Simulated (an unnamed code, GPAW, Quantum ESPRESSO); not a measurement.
# Bands by layer and vacuum level of monolayer TlBr, part 2 of 9

How far below the vacuum do the levels of monolayer TlBr lie, and where along the normal do they sit? Spin–orbit coupling is left out of the bands unless a step names it.

unnamed code, Quantum ESPRESSO 7.5 and GPAW 26.7.0; DFT, LDA, plane-wave PAW, default files, scalar-relativistic (the session's first sound run).

So far, gap on the k-mesh (eV): step 2 (the crystal that the slab is cut from) 2.20.

### Step 3. Relaxing the atoms

System of this step: TlBr. The cell holds 4 atoms: 2 Tl and 2 Br. Cell: a = 4.972 Å, b = 4.420 Å, c = 18.458 Å, α = 90.0°, β = 90.0°, γ = 90.0°. It derives from TlBr. How the cell was made: sheets cut from a layered crystal; 1 sheet. Regions: L1, 2 atoms (1 Br and 1 Tl); L2, 2 atoms (1 Tl and 1 Br). Vacuum lies along c.

Levels and vacuum steps follow bond lengths, so the atoms are relaxed first. A dispersion term is on. Its parameters are those fitted for PBE, a rough choice beside LDA, which binds strongly by itself.

Input file input.yaml:

```yaml
crystal:
  lattice:
    - [4.97175822, 0.0, 0.0]
    - [0.0, 4.419507339, 0.0]
    - [0.0, 0.0, 18.4579486]
  atoms:
    - { symbol: Tl, position: [0.25, 0.0, 0.593670989] }
    - { symbol: Br, position: [0.75, 0.5, 0.576359052] }
    - { symbol: Br, position: [0.25, 0.0, 0.423640948] }
    - { symbol: Tl, position: [0.75, 0.5, 0.406329011] }
kpoints:
  mp_grid: { grid: [4, 6, 1] }
scf:
  occupations: { method: fermi_dirac, width: 0.02 }
  n_extra_bands: 8
hamiltonian:
  xc: lda
  pseudopotentials: { kind: paw }
  dispersion: d3bj
output:
  forces: true
  write_potential: true
  volumetric_format: []
relax:
  f_tol: 0.03
  max_steps: 45
  cell: { fix: [c, alpha, beta] }
```

Run with:

```bash
$ dft run input.yaml --threads 8 --pin off --max-ram 14336MiB --backend cpu --events-out ev --progress --plain --runs-dir out
```

Numbers of over 12 decimals in the logs are rounded to 6 here.

The program printed:

```text
Warning: the engine holds no damping parameters fitted to this dispersion correction and functional, so the run takes those fitted to pbe (hamiltonian.dispersion, under Limitations)
[...]
Crystal: 4 atoms, lattice volume = 405.571 Å³
Basis set: ecut = 420 eV, 7919 PW (Γ)
Bands: 28, of which v1, the nominal top of the filled ones, is band 20 counted from 1 (19 counted from 0)
Symmetry: 8 space group operations
[...]
k-points: 12 of 24
[...]
SCF iter   1: F=—  HF=-27683.968691 eV  |F-HF|=—  |Δ(HF+E_count)|=         —  Δρ=2.39e-3  dr2=2.27e-2  ethr=1.77e-3  ⟨swp⟩=8.3  Hψ=1734  notcnv=0  defer=1
[...]
SCF iter   6: F=-27683.959341 eV  HF=-27683.959341 eV  |F-HF|=3.65e-8  |Δ(HF+E_count)|=   7.20e-7  Δρ=3.64e-6  dr2=6.73e-8  ethr=2.50e-10  ⟨swp⟩=10.0  Hψ=2434  notcnv=0
SCF 1 converged in 6 iterations: F = -27683.959341 eV  dr2 = 6.73e-8
[...]
relax step   1: F+E_penalty+E_count = -27683.95934080 eV  Δ(F+E_penalty+E_count) = +0.000e0 eV  max|allowed force component| = 2.863e-1 eV/Å  Δτ_max = 0.0000 Å  P = -0.758 GPa  Ω = 405.571 Å³  fix = [c, alpha, beta]  reactions: c -0.591 GPa  (6 SCF iters, dr2 threshold 1.00e-7 eV, accepted)
Crystal: 4 atoms, lattice volume = 391.456 Å³
Basis set: ecut = 420 eV, 7631 PW (Γ)
[...]
iter 1 solved again at ethr=3.27e-5 eV; its pass at ethr=3.10e-3 eV (dr2=1.31e-2 eV) is discarded
[...]
SCF iter   6: F=-27684.080528 eV  HF=-27684.080528 eV  |F-HF|=6.76e-9  |Δ(HF+E_count)|=   3.23e-7  Δρ=2.97e-6  dr2=2.95e-8  ethr=1.00e-9  ⟨swp⟩=9.9  Hψ=2337  notcnv=0
SCF 2 converged in 6 iterations: F = -27684.080528 eV  dr2 = 2.95e-8
relax step   2: F+E_penalty+E_count = -27684.08052804 eV  Δ(F+E_penalty+E_count) = -1.212e-1 eV  max|allowed force component| = 1.422e-1 eV/Å  Δτ_max = 0.0816 Å  P = -0.659 GPa  Ω = 391.456 Å³  energy of the carried Pulay correction = +7.614e-4 eV  fix = [c, alpha, beta]  reactions: c -0.319 GPa  (6 SCF iters, dr2 threshold 4.00e-7 eV, accepted)
Crystal: 4 atoms, lattice volume = 361.211 Å³
Basis set: ecut = 420 eV, 7057 PW (Γ)
[...]
SCF iter   6: F=-27684.167649 eV  HF=-27684.167649 eV  |F-HF|=9.42e-9  |Δ(HF+E_count)|=   4.15e-7  Δρ=3.73e-6  dr2=3.67e-8  ethr=1.00e-9  ⟨swp⟩=10.1  Hψ=2423  notcnv=0
SCF 3 converged in 6 iterations: F = -27684.167649 eV  dr2 = 3.67e-8
relax step   3: F+E_penalty+E_count = -27684.16764938 eV  Δ(F+E_penalty+E_count) = -8.712e-2 eV  max|allowed force component| = 2.541e-1 eV/Å  Δτ_max = 0.0578 Å  P = +0.235 GPa  Ω = 361.211 Å³  energy of the carried Pulay correction = +2.514e-3 eV  fix = [c, alpha, beta]  reactions: c +0.429 GPa  (6 SCF iters, dr2 threshold 4.00e-7 eV, accepted)
[...]
relax step   4: F+E_penalty+E_count = -27684.19061675 eV  Δ(F+E_penalty+E_count) = -2.297e-2 eV  max|allowed force component| = 6.374e-2 eV/Å  Δτ_max = 0.0738 Å  P = -0.026 GPa  Ω = 361.477 Å³  energy of the carried Pulay correction = +2.498e-3 eV  fix = [c, alpha, beta]  reactions: c -0.005 GPa  (6 SCF iters, dr2 threshold 4.00e-7 eV, accepted)
[...]
relax step   5: F+E_penalty+E_count = -27684.20618356 eV  Δ(F+E_penalty+E_count) = -1.557e-2 eV  max|allowed force component| = 3.430e-2 eV/Å  Δτ_max = 0.0848 Å  P = -0.100 GPa  Ω = 356.973 Å³  energy of the carried Pulay correction = +2.774e-3 eV  fix = [c, alpha, beta]  reactions: c -0.067 GPa  (6 SCF iters, dr2 threshold 2.54e-7 eV, accepted)
[...]
relax step   6: F+E_penalty+E_count = -27684.21214261 eV  Δ(F+E_penalty+E_count) = -5.959e-3 eV  max|allowed force component| = 2.822e-2 eV/Å  Δτ_max = 0.0624 Å  P = -0.038 GPa  Ω = 348.959 Å³  energy of the carried Pulay correction = +3.276e-3 eV  fix = [c, alpha, beta]  reactions: c -0.051 GPa  (6 SCF iters, dr2 threshold 8.48e-8 eV, accepted)
[...]
relax step   7: F+E_penalty+E_count = -27684.21340920 eV  Δ(F+E_penalty+E_count) = -1.267e-3 eV  max|allowed force component| = 2.272e-2 eV/Å  Δτ_max = 0.0016 Å  P = -0.028 GPa  Ω = 349.014 Å³  energy of the carried Pulay correction = +3.272e-3 eV  fix = [c, alpha, beta]  reactions: c -0.041 GPa  (6 SCF iters, dr2 threshold 1.49e-8 eV, accepted)
[...]
relax step   8: F+E_penalty+E_count = -27684.21435851 eV  Δ(F+E_penalty+E_count) = -9.493e-4 eV  max|allowed force component| = 3.291e-3 eV/Å  Δτ_max = 0.0151 Å  P = +0.001 GPa  Ω = 349.894 Å³  energy of the carried Pulay correction = +3.217e-3 eV  fix = [c, alpha, beta]  reactions: c -0.009 GPa  (8 SCF iters, accepted)
[...]
SCF iter   5: F=-27684.211897 eV  HF=-27684.211897 eV  |F-HF|=1.46e-11  |Δ(HF+E_count)|=  1.09e-10  Δρ=1.13e-7  dr2=2.56e-11  ethr=1.00e-12  ⟨swp⟩=8.0  Hψ=1876  notcnv=0
SCF 9 converged in 5 iterations: F = -27684.211897 eV  dr2 = 2.56e-11
relax step   9: F+E_penalty+E_count = -27684.21189726 eV  Δ(F+E_penalty+E_count) = +2.461e-3 eV  max|allowed force component| = 3.378e-3 eV/Å  Δτ_max = 0.0000 Å  P = -0.001 GPa  Ω = 349.894 Å³  fix = [c, alpha, beta]  reactions: c -0.009 GPa  stress off target by 7.12e-3 GPa on what of the cell is left free  SCF on the basis re-selected at this cell (its energy is not comparable with the rows above)  (5 SCF iters)
basis re-selected at this cell: Δ(F+E_penalty+E_count) = +2.461e-3 eV, ΔP = -0.002 GPa vs the last step (what re-selecting the basis moved, of the pressure what is left beyond the Pulay correction that the steps carried, after the strain that the cell walked since its last selection, with what the two solves' SCF thresholds leave and, on support functions, any second-order correction that the steps lacked; it is no measure of the basis error at this ecutwfc). The dense FFT grid was sized anew with the basis: this SCF ran on 30×30×125 points, the steps before it on 36×30×125, so part of this shift can come from that change (see relax.cell in the input reference). [rest of the remark cut]
WARN: The output density's exchange-correlation potential varies sharply where the density is thin. Do not read a vacuum level from v_tot or v_xc, or from such a field of the output density. On a cell that repeats whose density bears no net charge and no dipole along the vacuum's axis use v_es (v_loc + v_h of the components); under efield.dipole_correction with no amplitude use v_es + v_field, which holds any externa [...]
SCF converged after 5 iterations
Free energy (F): -27684.211897 eV
[...]
Internal energy: -27684.211897 eV  (E = F + TS)
E sigma→0 (E₀):  -27684.211897 eV
Fermi energy:    -0.250528 eV
[...]
--- Forces (eV/Å), atoms counted from 1 ---
  atom   1  Tl    -0.00000000    -0.00000000    -0.00116511
  atom   2  Br    -0.00000000    -0.00000000    -0.00337839
  atom   3  Br     0.00000000     0.00000000     0.00337839
  atom   4  Tl     0.00000000     0.00000000     0.00116511
  max |Σ_I F_I| component: 4.34e-19 eV/Å
--- Stress (GPa, compression-positive) ---
       -0.000690       0.000000      -0.000000
        0.000000       0.007117       0.000000
       -0.000000       0.000000      -0.009373
  P = ⅓ Tr σ = -0.0010 GPa (-0.010 kbar)
--- Band table (eV; the first three rows and the last of 12) ---
  k-point 0: bands = [... 16 lower, -3.8814, -3.1579, -3.1284, -1.8469, 1.1995, 2.4911, 3.8311, 4.2526, ... 4 higher]
  k-point 1: bands = [... 16 lower, -3.6388, -3.0559, -2.6017, -1.9063, 1.4209, 2.5045, 3.2450, 3.8507, ... 4 higher]
  k-point 2: bands = [... 16 lower, -3.2337, -2.8866, -2.0055, -1.8270, 1.4600, 1.9872, 2.4212, 3.1459, ... 4 higher]
  k-point 11: bands = [... 16 lower, -4.0409, -4.0409, -2.9258, -2.9258, 3.1745, 3.1745, 3.4450, 3.4450, ... 4 higher]
--- Relaxed structure (8 steps of the walk, 8 accepted, 1 SCFs on fresh bases) ---
  F+E_penalty+E_count = -27684.21189726 eV   max|allowed force component| = 3.378e-3 eV/Å   (the final SCF, on the basis selected at the relaxed cell)
  cell:  # Å, volume = 349.8939 Å³
    - [4.367087, 0, 0]
    - [0, 4.340714, 0]
    - [0, 0, 18.4579486]
  atoms:
    - { symbol: Tl, position: [0.25, 0, 0.597191] }
    - { symbol: Br, position: [0.75, 0.5, 0.564665] }
    - { symbol: Br, position: [0.25, 0, 0.435335] }
    - { symbol: Tl, position: [0.75, 0.5, 0.402809] }
```

The job ended after 16 s (8 threads of Arm Neoverse N1, shared host; peak memory 0.87 GiB).

Step by step:

```
step  energy less that of the first step (eV)  largest force component (eV/Å)  pressure (GPa)  volume (Å³)
   1                                   0.0000                          0.2863           -0.76       405.57
   2                                  -0.1212                          0.1422           -0.66       391.46
   3                                  -0.2083                          0.2541            0.23       361.21
   4                                  -0.2313                          0.0637           -0.03       361.48
   5                                  -0.2468                          0.0343           -0.10       356.97
   6                                  -0.2528                          0.0282           -0.04       348.96
   7                                  -0.2541                          0.0227           -0.03       349.01
   8                                  -0.2550                          0.0033            0.00       349.89
  9*                                  -0.2526                          0.0034            0.00       349.89
```

Relaxation steps marked * repeat the geometry before them on a plane-wave basis chosen anew for their cell, so energy and pressure can jump there.

The run keeps the 8 symmetry operations that it works with, so distortions that break them were not tested.

```
cell as run  before  after   change
      a (Å)   4.972  4.367  -12.2 %
      b (Å)   4.420  4.341   -1.8 %
```

The atoms that moved most (Å, along periodic axes as changes of fractional coordinates times the final cell, across vacuum about the mean position):

```
atom     dx     dy      dz  length
 Br3  0.000  0.000   0.216   0.216
 Br2  0.000  0.000  -0.216   0.216
 Tl4  0.000  0.000  -0.065   0.065
 Tl1  0.000  0.000   0.065   0.065
```

Final coordinates:

```cif
data_structure
_symmetry_space_group_name_H-M 'P 1'
_symmetry_Int_Tables_number 1
_cell_length_a 4.3671
_cell_length_b 4.3407
_cell_length_c 18.4579
_cell_angle_alpha 90.000
_cell_angle_beta 90.000
_cell_angle_gamma 90.000
_cell_volume 349.89
loop_
_atom_site_label
_atom_site_type_symbol
_atom_site_fract_x
_atom_site_fract_y
_atom_site_fract_z
_atom_site_occupancy
Tl1 Tl 0.25000 0.00000 0.59719 1
Br2 Br 0.75000 0.50000 0.56467 1
Br3 Br 0.25000 0.00000 0.43533 1
Tl4 Tl 0.75000 0.50000 0.40281 1
```

A gap read on the k-mesh alone can miss the band edges.

Numbers from this step:

- free energy: -27684.2119 eV
- Fermi energy: -0.2505 eV
- pressure: -9.82e-4 GPa
- gap on the k-mesh: 2.918 eV
- ionisation potential, upper face: 5.355 eV
- upper vacuum level less the lowest empty level (Kohn–Sham affinity): 2.437 eV
- ionisation potential, lower face: 5.355 eV

The relaxation ends with a largest force component of 0.0034 eV/Å.

### Step 4. Layer-resolved bands, DOS and potential

The main run: bands along the zone's path, the projected DOS and the planar potential.

Input file input.yaml:

```yaml
crystal:
  lattice:
    - [4.3670865078, 0.0, 0.0]
    - [0.0, 4.3407141736, 0.0]
    - [0.0, 0.0, 18.4579486]
  atoms:
    - { symbol: Tl, position: [0.25, 0.0, 0.5971911391] }
    - { symbol: Br, position: [0.75, 0.5, 0.5646653521] }
    - { symbol: Br, position: [0.25, 0.0, 0.4353346479] }
    - { symbol: Tl, position: [0.75, 0.5, 0.4028088609] }
kpoints:
  mp_grid: { grid: [6, 6, 1] }
scf:
  occupations: { method: fermi_dirac, width: 0.02 }
  n_extra_bands: 9
hamiltonian:
  xc: lda
  pseudopotentials: { kind: paw }
output:
  forces: true
  write_potential: true
  volumetric_format: []
  efg: { contact_densities: true }
  dos:
    projected: true
    de: 0.05
    e_range: [-30, 12]
    method: { smearing: { sigma: 0.12, scheme: gaussian } }
  eigenstates:
    kpoints:
      - [0.5, 0.0, 0.0]
      - [0.45833333, 0.0, 0.0]
      - [0.41666667, 0.0, 0.0]
      - [0.375, 0.0, 0.0]
      - [0.33333333, 0.0, 0.0]
      - [0.29166667, 0.0, 0.0]
      # [... 40 more points ...]
      - [0.5, 0.08333333, 0.0]
      - [0.5, 0.04166667, 0.0]
    e_range: [-8.0, 6.0]
    unfold:
      supercell_matrix: [[1, 0, 0], [0, 1, 0], [0, 0, 1]]
      layers: { axis: 3, edges: [0.1861, 0.44293, 0.540021, 0.540121, 0.8139] }
```

The program printed:

```text
[...]
Crystal: 4 atoms, lattice volume = 349.894 Å³
Basis set: ecut = 420 eV, 6857 PW (Γ)
Bands: 29, of which v1, the nominal top of the filled ones, is band 20 counted from 1 (19 counted from 0)
Symmetry: 8 space group operations
[...]
k-points: 16 of 36
[...]
SCF iter   1: F=—  HF=-27683.456798 eV  |F-HF|=—  |Δ(HF+E_count)|=         —  Δρ=2.61e-3  dr2=2.53e-2  ethr=1.77e-3  ⟨swp⟩=8.1  Hψ=2481  notcnv=0
[...]
SCF iter   6: F=-27683.449809 eV  HF=-27683.449809 eV  |F-HF|=2.04e-9  |Δ(HF+E_count)|=   3.43e-7  Δρ=2.39e-6  dr2=2.09e-8  ethr=2.50e-10  ⟨swp⟩=17.5  Hψ=4127  notcnv=0
SCF 1 converged in 6 iterations: F = -27683.449809 eV  dr2 = 2.09e-8
[...]
NSCF: frozen V_eff on 48 k-points
[...]
SCF converged after 6 iterations
Free energy (F): -27683.449809 eV
[...]
Internal energy: -27683.449809 eV  (E = F + TS)
E sigma→0 (E₀):  -27683.449809 eV
Fermi energy:    -0.250399 eV
[...]
--- Forces (eV/Å), atoms counted from 1 ---
  atom   1  Tl     0.00000000     0.00000000     0.05394349
  atom   2  Br     0.00000000     0.00000000     0.05548094
  atom   3  Br     0.00000000    -0.00000000    -0.05548094
  atom   4  Tl     0.00000000    -0.00000000    -0.05394349
  max |Σ_I F_I| component: 6.94e-18 eV/Å
[...]
atom   1  Tl V_zz =    +0.483644   η = 0.6671   by run symmetry: allowed
            electrostatic potential = -17121.622639 V   contact ρ = 15225554.277696 e/Å³
  atom   2  Br V_zz =    -1.615809   η = 0.1786   by run symmetry: allowed
            electrostatic potential = -4901.092864 V   contact ρ = 291868.473180 e/Å³
  atom   3  Br V_zz =    -1.615809   η = 0.1786   by run symmetry: allowed
            electrostatic potential = -4901.092864 V   contact ρ = 291868.473180 e/Å³
  atom   4  Tl V_zz =    +0.483644   η = 0.6671   by run symmetry: allowed
            electrostatic potential = -17121.622639 V   contact ρ = 15225554.277696 e/Å³
--- Band table (eV; the first three rows and the last of 16) ---
  k-point 0: bands = [... 16 lower, -3.8808, -3.1577, -3.1277, -1.8465, 1.1995, 2.4913, 3.8330, 4.2536, ... 5 higher]
  k-point 1: bands = [... 16 lower, -3.6383, -3.0556, -2.6011, -1.9058, 1.4208, 2.5045, 3.2452, 3.8507, ... 5 higher]
  k-point 2: bands = [... 16 lower, -3.2332, -2.8864, -2.0052, -1.8265, 1.4599, 1.9872, 2.4211, 3.1460, ... 5 higher]
  k-point 15: bands = [... 16 lower, -4.0406, -4.0406, -2.9255, -2.9255, 3.1744, 3.1744, 3.4450, 3.4450, ... 5 higher]
```

Wall time 8.2 s (8 threads); peak memory 0.91 GiB; 54 s of CPU time.

This step gave:

```yaml
free_energy: -27683.4498 eV
fermi_energy: -0.2504 eV
share_of_occupied_states_in_no_projected_shell: 0.0018 of the occupied states in the window
ionisation_potential_upper_face: 5.278 eV
upper_vacuum_level_less_the_lowest_empty_level_kohn_sham_affinity: 2.491 eV
ionisation_potential_lower_face: 5.278 eV
gap_on_the_path: 2.787 eV
```

A(k,E), total over k along the path and E. Zero: valence-band maximum.

Ten even steps from '_' (0.03 eV⁻¹) to '@' (6.43 eV⁻¹), each cell a mean:
```
::----::--::......::::::----::----____::==%%@@##==::__..==--
##==--==--..________::==--==##**----==::::======..--==----**
..::::..::::::::::::::..::::....::....==--____..==--__..::..
__..::==..____________----::______::==..__________::==::____
==--::....::::..::::::..::::======::__________________--====
____________________________..______________________________
____________________________________________________________
____________________________________________________________
____________________________________________________________
____________________________________________________________
======--::::::::::::::--==========..__________________--====
______..::..________::::__________----____________..==::____
++++==--::====----==::::--++++++==--++++++======++++==--==++
======++==--::::::::==========++++==::==--____..====::++++==
____..::--==++++++==--::::________::==..::======..::==..____
__________..........__________________==--..__..==--________
________________________________________..======____________
__________..::::::::______________________::==..____________
______..::..________::..______________::==::..--==..________
....::::::::::..::::::::--::....::====::__________====--..__
==--::..________________..::------..__________________::--==
____________________________________________________________
```
Columns: k along the path (Å⁻¹) from 0 to 2.89; rows upwards: E (eV) from -6.23 to 5.45.

A(k,E), top over k along the path and E. Zero: valence-band maximum.

Values in eV⁻¹, 12 rows by 16 columns, each cell a mean:
```
1.34 1.01 0.80 0.19 0.14 0.69 0.99 1.27 1.08 0.63 0.89 1.89 1.67 0.90 0.59 1.26
0.42 0.76 0.45 0.40 0.40 0.43 0.72 0.51 0.55 0.71 0.80 0.23 0.35 0.81 0.70 0.47
0.80 0.48 0.41 0.40 0.40 0.41 0.46 0.76 0.83 0.52 0.05 0.02 0.02 0.06 0.60 0.84
0.05 0.03 0.02 0.03 0.03 0.02 0.03 0.05 0.05 0.03 0.02 0.01 0.01 0.02 0.03 0.05
0.04 0.03 0.02 0.02 0.02 0.02 0.03 0.04 0.04 0.02 0.01 0.01 0.01 0.02 0.02 0.04
0.78 0.69 0.38 0.33 0.33 0.37 0.63 0.77 0.75 0.21 0.03 0.02 0.02 0.03 0.35 0.77
0.72 0.57 0.78 0.52 0.44 0.74 0.60 0.68 0.64 0.87 0.76 0.64 0.64 0.81 0.76 0.71
0.74 0.95 0.94 1.09 1.18 0.95 0.97 0.80 0.84 1.07 0.83 0.80 0.84 0.81 1.13 0.76
0.03 0.06 0.25 0.38 0.39 0.29 0.07 0.03 0.03 0.19 0.72 0.73 0.75 0.69 0.09 0.03
0.02 0.03 0.20 0.45 0.45 0.27 0.04 0.02 0.02 0.03 0.11 0.88 0.71 0.07 0.03 0.02
0.37 0.60 0.60 0.40 0.39 0.55 0.67 0.45 0.49 0.75 0.74 0.17 0.26 0.76 0.71 0.37
0.46 0.21 0.04 0.02 0.02 0.04 0.14 0.37 0.32 0.08 0.03 0.02 0.02 0.03 0.12 0.44
```
Columns: k along the path (Å⁻¹) from 0 to 2.89; rows upwards: E (eV) from -6.23 to 5.45.

A(k,E), middle over k along the path and E. Zero: valence-band maximum.

Values in eV⁻¹, 12 rows by 16 columns, each cell a mean:
```
0.51 0.37 0.27 0.09 0.07 0.24 0.36 0.48 0.43 0.21 0.28 0.75 0.65 0.27 0.20 0.50
0.18 0.28 0.23 0.15 0.15 0.22 0.28 0.21 0.21 0.28 0.37 0.11 0.16 0.38 0.26 0.18
0.30 0.23 0.17 0.17 0.17 0.17 0.22 0.29 0.32 0.23 0.02 0.01 0.01 0.03 0.26 0.31
0.02 0.01 0.01 0.01 0.01 0.01 0.01 0.02 0.02 0.01 0.01 0.01 0.01 0.01 0.01 0.02
0.02 0.02 0.01 0.01 0.01 0.01 0.02 0.02 0.02 0.01 0.01 0.01 0.01 0.01 0.01 0.02
0.45 0.41 0.28 0.27 0.28 0.28 0.38 0.45 0.42 0.11 0.02 0.02 0.02 0.02 0.18 0.44
0.52 0.38 0.43 0.28 0.24 0.41 0.38 0.49 0.48 0.51 0.52 0.57 0.57 0.51 0.47 0.52
0.76 0.88 0.76 0.76 0.80 0.75 0.89 0.81 0.83 0.96 0.56 0.40 0.42 0.60 1.01 0.78
0.03 0.05 0.26 0.40 0.41 0.30 0.07 0.03 0.03 0.15 0.55 0.51 0.54 0.53 0.07 0.03
0.01 0.02 0.09 0.17 0.17 0.12 0.02 0.01 0.01 0.02 0.06 0.52 0.42 0.05 0.02 0.01
0.19 0.31 0.32 0.24 0.24 0.30 0.34 0.23 0.26 0.40 0.40 0.09 0.14 0.41 0.38 0.20
0.24 0.12 0.03 0.01 0.01 0.02 0.08 0.20 0.17 0.04 0.01 0.01 0.01 0.02 0.06 0.23
```
Columns: k along the path (Å⁻¹) from 0 to 2.89; rows upwards: E (eV) from -6.23 to 5.45.

(Continued in part 3 of 9.)

[Logs are printed without paths, hosts, clocks, repeated set-up lines and the standing remarks that a program may print on its own settings, such as how far it seeks lower states.]

[Hosts, paths, dates, database ids (printed as entryN), source tags and the programs' standing remarks are cut or masked in the printed files.]

[Maps of the electrostatic potential energy from the unnamed code leave out the sawtooth potential of an applied field or a dipole correction, so their vacuum need not be flat; work functions include it.]
